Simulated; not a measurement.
# Charge state +1 of H_i (4-fold void) in MgH2 (P4_2/mnm), part 2 of 2

Wanted: the geometry of H_i (4-fold void) at charge +1 in MgH2 (P4_2/mnm), and the states that it brings. We take a cell of 216 host atoms with 1 H put in.

Plane-wave PAW DFT, PBEsol; relaxation and single points of a defect supercell at fixed charge in a uniform background.

So far. Step 2 (Geometry, PBEsol): Among the atoms that came to bonding distance: H106–H217 0.79 Å (from 1.79).

## (3) Levels and charges at this geometry

Level of this step: plane-wave PAW DFT, PBEsol; single point of a charged defect supercell on the structure relaxed with PBEsol.

This run also reports how far each state near the gap is spread.

Input file qp1.point/input.yaml:

```yaml
crystal:
  checkpoint: "../qp1.relax_smeared.run"
  host: checkpoint
total_charge: 1
basis:
  ecutwfc: 420
  xc_grid: 2
hamiltonian:
  xc: pbesol
kpoints:
  mp_grid: { grid: [1, 1, 1] }
scf:
  occupations: { method: fermi_dirac, width: 0.01 }
  max_iter: 80
output:
  forces: true
  eigenvalues: true
  charged_corrections:
    epsilon: [4.16, 4.16, 4.21]
    static_epsilon: [11.89, 11.89, 8.5]
    defect_position: [0.458333, 0.625, 0.3125]
  eigenstates: { localisation: true }
  populations: true
  band_densities: [{ bands: [v1, v1] }, { bands: [c1, c1] }]
  write_density: true
  write_potential: true
  volumetric_format: npy
checkpoint:
  read: "../qp1.relax_smeared.run"
  write: "../qp1.point.run"
  compress: false
  write_wavefunctions: false
  write_every: 100000
```

Started as:

```sh
$ dft run input.yaml --threads 4 --pin off --max-ram 15073MiB --backend cpu --events-out ev --progress --plain --runs-dir out
```

Numbers of over 12 decimals in the logs are rounded to 6 here.

What it wrote:

```text
[...]
crystal.checkpoint: the structure is that of <dir>, a `relax` run, at its step 12: its result, under pbesol at a charge of 1 e; 217 atoms read, 0 with a starting moment; crystal.structure_sha256 for this input is
[...]
Crystal: 217 atoms, lattice volume = 2170.466 Å³
Basis set: ecut = 420 eV, 42383 PW (Γ), exchange–correlation on 240×240×180 points (8 copies of the dense FFT grid, shifted against one another)
Bands: 649, of which v1, the nominal top of the filled ones, is band 432 counted from 1 (431 counted from 0)
Symmetry: 1 space group operations
[...]
k-points: 1
[...]
SCF iter   1: F=—  HF=-139978.662811 eV  |F-HF|=—  |Δ(HF+E_count)|=         —  Δρ=4.69e-7  dr2=6.31e-9  ethr=2.31e-12  ⟨swp⟩=5.0  Hψ=1512  notcnv=0
[...]
SCF iter   2: F=-139978.662811 eV  HF=-139978.662811 eV  |F-HF|=1.11e-9  |Δ(HF+E_count)|=   1.54e-9  Δρ=2.72e-7  dr2=2.04e-9  ethr=1.00e-12  ⟨swp⟩=6.0  Hψ=2185  notcnv=0
SCF 1 converged in 2 iterations: F = -139978.662811 eV  dr2 = 2.04e-9
[...]
SCF converged after 2 iterations
Free energy (F): -139978.662811 eV
[...]
Internal energy: -139978.662811 eV  (E = F + TS)
E sigma→0 (E₀):  -139978.662811 eV
Fermi energy:    3.832328 eV
[...]
--- Forces (eV/Å), atoms counted from 1 ---
  atom   1  Mg     0.00003990     0.00009002     0.00049696
  atom   2  Mg     0.00012698    -0.00067294     0.00104265
  [... 95 atoms left out ...]
  atom  98  Mg    -0.00405283    -0.00029388     0.00081362
  [... 1 atom left out ...]
  atom 100  Mg     0.00122628     0.00011620     0.00148282
  [... 5 atoms left out ...]
  atom 106  H     -0.00047343     0.00055242     0.00104586
  atom 107  H      0.00020628    -0.00010014     0.00020603
  atom 108  H     -0.00092844     0.00112176    -0.00077605
  [... 12 atoms left out ...]
  atom 121  Mg    -0.00012940     0.00058629     0.00042928
  [... 3 atoms left out ...]
  atom 125  H     -0.00001334    -0.00052311     0.00016773
  [... 1 atom left out ...]
  atom 127  H      0.00036304    -0.00094812    -0.00038781
  [... 7 atoms left out ...]
  atom 135  Mg    -0.00109829     0.00066679    -0.00002226
  [... 81 atoms left out ...]
  atom 217  H      0.00223726    -0.00089781     0.00018217
  max |Σ_I F_I| component: 8.39e-6 eV/Å
[...]
F Makov-Payne    = n/a  (the rows are of the electrons' constant alone; dft place-levels tells what screens the charge)
[...]
--- Band table (eV) ---
[...]
--- Löwdin populations: 217 sites ---
  site symbol       q [e]
     0     Mg      8.5587
     1     Mg      8.5598
  [... 95 atoms left out ...]
    97     Mg      8.5717
  [... 1 atom left out ...]
    99     Mg      8.5660
  [... 5 atoms left out ...]
   105      H      1.0171
   106      H      1.6726
   107      H      1.6729
  [... 12 atoms left out ...]
   120     Mg      8.5612
  [... 3 atoms left out ...]
   124      H      1.6755
  [... 1 atom left out ...]
   126      H      1.6661
  [... 7 atoms left out ...]
   134     Mg      8.5678
  [... 81 atoms left out ...]
   216      H      1.0176
  spilling = 0.007088 (of n_electrons = 864.000000)
--- Band densities, each state counted as filled ---
  window                                       electrons  max residual (eV)  cut levels
  bands: [v1, v1]                               2.000000             2.3e-9           0
  bands: [c1, c1]                               2.000000             6.1e-6           0
```

Run time: 61 s. Hardware: 4 threads of Arm Neoverse N1, shared host; peak memory 3.6 GiB; 3.9 min of CPU time.

States next to the filling edge at the first k-point, on the run's own zero (eigenstates.tsv). The participation number counts the atoms that a state is spread over, of 217; bands count from 0.

```csv
spin,band,energy (eV),occupation,participation,largest share on,share
both,426,1.743,2.00,71.6,H54,0.03
both,427,1.747,2.00,67.2,H41,0.03
both,428,1.957,2.00,69.7,H164,0.03
both,429,1.994,2.00,74.7,H204,0.02
both,430,2.005,2.00,72.6,H140,0.03
both,431,2.016,2.00,74.6,H24,0.03
both,432,5.651,0.00,180.8,Mg109,0.02
both,433,5.653,0.00,184.4,Mg100,0.01
both,434,5.767,0.00,93.0,H106,0.05
both,435,5.858,0.00,188.2,H118,0.01
both,436,6.100,0.00,133.4,Mg98,0.02
```

Under PBEsol at the zone centre alone, the highest filled state is spread over 75 of 217 atoms, and the lowest empty one, 3.63 eV above it, is spread over 181 of 217 atoms.

Valence electrons by atom (Löwdin), nearest atoms first, with the excess over far atoms of the same element, which can also hold differences between inequivalent host sites (the log counts sites from 0):

```csv
atom,distance from the centre (Å),electrons,excess
H217,1.42,1.018,-0.657
H108,1.72,1.673,-0.002
H127,1.74,1.666,-0.009
H125,1.77,1.675,0.001
H106,2.12,1.017,-0.658
Mg121,2.37,8.561,0.001
Mg135,2.39,8.568,0.007
Mg100,2.60,8.566,0.005
```

Smooth density of the highest filled band in the ac plane at fractional y = 0.625, through the centre, with atoms of H and Mg within 0.45 Å of it.

Ten steps, logarithmic in the rise over the least value, from '0' (0.00 × 1e-3 Å⁻³) to '9' (6.59 × 1e-3 Å⁻³), each cell a mean:
```
23455542100011000000000000000246788874124443
63235555310000000000000000000134679997524677
97412355442000000000000000000012457898743689
98631013332110000000000000000000123466652578
77641000111010000000100000000000000112213577
76520111000000000012322100000000000000124678
87521455421000000024555421000000000111124689
98631478864210000014688753100000000111002478
77641269997521000003579985200111000111001135
33321035787641000001357886301233210001002343
43210002455542100000124565312345543100101355
45543210012331100000001233201446776520122124
23455542100010000000000001001246788874124543
63234555310000000000000000000135678997525677
97412345442000000000000000000012457888743689
98641012332110000000000000000000123466652578
77641000011010000001110000000000000112212577
76520111000000000013332100000000000000124678
87521455421000000024666421000000000111124689
98631478864210000014689863100000000111002478
77641269997531000002579985200111000111001136
34431035787642000001256876301233210001002333
43210002455542100000023454302445543100001355
45443200012332110000001122101446776530111124
```
Columns run along a (16.2 Å), rows up along c (12.7 Å). Atoms in or near the plane, at fractional coordinates: H at (0.19, 0.12), H at (0.18, 0.63), Mg at (0.59, 0.38), H at (0.52, 0.13), H at (0.52, 0.62), H at (0.85, 0.12), H at (0.85, 0.63).

Smooth density of the lowest empty band in the ac plane at fractional y = 0.625, through the centre, with atoms of H and Mg within 0.45 Å of it.

Ten steps, logarithmic in the rise over the least value, from '0' (-0.02 × 1e-3 Å⁻³) to '9' (5.49 × 1e-3 Å⁻³), each cell a mean:
```
24554136778764124552246787642357763257888752
14554136788886324543257888874246653267899874
32454236788888632443147888887424553257888986
52343225787778752232136777788742332157887887
64133214688878764122124787778763121136888877
64123213578888765212113578888764211125788888
64113321467888764212211356777764211113567887
42122332356776542111221234555432111112355665
11222222256665311111122233321111111111244432
24443211356665213321134454421234321112333321
35553213456665224541246776541245531124444320
35554114566665235652257888763145642135665420
24554125678775225664257999975235652146777641
13554136788887424554258999997424542257788763
32343136778888632443158988888632332157777876
52122125777778752232147998877752221146777777
64111114688778764211136899988764111135787777
64211113578888775311125689999864211124678877
54211112456777765311123567888764211113567776
32111111245555543211112455665532111112455554
11111111234443211111122344432122221112455432
23332112344432123321123444321355432123455431
24542123455542134431134554320356652134555531
34553125666642134542145666421357763145666541
```
Columns run along a (16.2 Å), rows up along c (12.7 Å). Atoms in or near the plane, at fractional coordinates: H at (0.19, 0.12), H at (0.18, 0.63), Mg at (0.59, 0.38), H at (0.52, 0.13), H at (0.52, 0.62), H at (0.85, 0.12), H at (0.85, 0.63).

Electrostatic potential energy in the ac plane at fractional y = 0.625, through the centre, with atoms of H and Mg within 0.45 Å of it. With pseudopotentials it is smooth inside the atoms' cores, unlike the true potential.

Ten even steps from '0' (-23 eV) to '9' (8 eV), each cell a mean:
```
55679999999998655689999999998656789999999987
88889998777899888889998778898888899988778898
89999998742478889999998643578899999987523688
89999999850026889999998730047899999998620157
89999999975225789999999863015899999999863147
89999999998767789999999987656889999999988767
89999999999988899999999999888899999999999988
89999987899999889999988899998899999977999998
89999996268888889999984488888899999973588888
78999999888765678999999788765679999999888755
15899999999862036899999999852137899999998730
02689999999975104789999999874115799999999862
55679999999998755789998888888756789999999987
88889998777899888889988754688888899988778898
89999998742478889999998620047899999987523688
89999999850026889999999851004789999998620157
89999999975225789999999986324789999999863137
89999999998767789999999999877789999999988767
89999999999988889999999999998899999999999988
89999987899999889999975899998899999987999998
89999996378888889999983288888899999983688888
78999999888865678999999888754679999999888755
15899999999862036899999998740037899999998730
01689999999974103789999999873004799999999862
```
Columns run along a (16.2 Å; values clipped at the 3rd and 97th percentile), rows up along c (12.7 Å). Atoms in or near the plane, at fractional coordinates: H at (0.19, 0.12), H at (0.18, 0.63), Mg at (0.59, 0.38), H at (0.52, 0.13), H at (0.52, 0.62), H at (0.85, 0.12), H at (0.85, 0.63).

From the caveats of place-levels on the PBEsol run of this state at the zone centre alone, each cut to its opening words:

- charge +1: it parts from the run at its places by a charge that spreads by about 3.7 Å along one vector (1.5 Å or more is wide), by its potential at epsilon [4.16, 4.16, [...]
- charge +1: its only k-point is the zone centre, where a defect's energies can be off by tenths of an eV or more

## (4) Outcome

| Quantity | Value |
| --- | --- |
| charge | +1 |
| total moment | none, the run has no spin polarisation |
| energy gained in the first finished relaxation of this state as set up | 3.41 eV, from the start as set up |
| largest displacement from the places given at the start | 1.42 Å |
| neighbours of H217 | H 0.79, Mg 2.23, Mg 2.35, Mg 2.35, H 2.44, H 2.45, H 2.45, H 2.46 Å |
| highest filled state at the first k-point | spread over 75 of 217 atoms |
| lowest empty state at the first k-point | 3.63 eV above it, spread over 181 of 217 atoms |

What this shows: At charge +1 the cell relaxes by 3.41 eV from its start (a figure that depends in part on that start) in its first finished relaxation; after the last one (PBEsol) atoms stand up to 1.42 Å from the places given at the start; at the first k-point the highest filled state is spread over 75 of 217 atoms and the lowest empty one lies 3.63 eV above it. place-levels (PBEsol) holds charge +1 at 0 μB. The energy fell by 3.409 eV from the randomly displaced start; against the sites as typed, H217 ends farthest off, by 1.42 Å, once the mean shift is taken out. H217 ends 1.42 Å from where it was put, so the defect's name tells the start alone. Against a neutral run at the same places, place-levels reads the difference in charge as wide (3.68 Å where it is widest against the cell, wide from 1.51 Å); the carrier so read can be that of either run. What this leaves open: PBEsol makes the gap too small and tends to spread out bound carriers.

[Logs are printed without paths, hosts, clocks, repeated set-up lines and the standing remarks that a program may print on its own settings, such as how far it seeks lower states.]

[Hosts, paths, dates, database ids (printed as entryN), source tags and the programs' standing remarks are cut or masked in the printed files.]

[A defect's name tells the site on which it was built; relaxed atoms can leave that site.]

[For some hosts the program warned that the k-mesh of the response run may be too coarse for force constants and the static dielectric constant; such warnings are not shown here.]
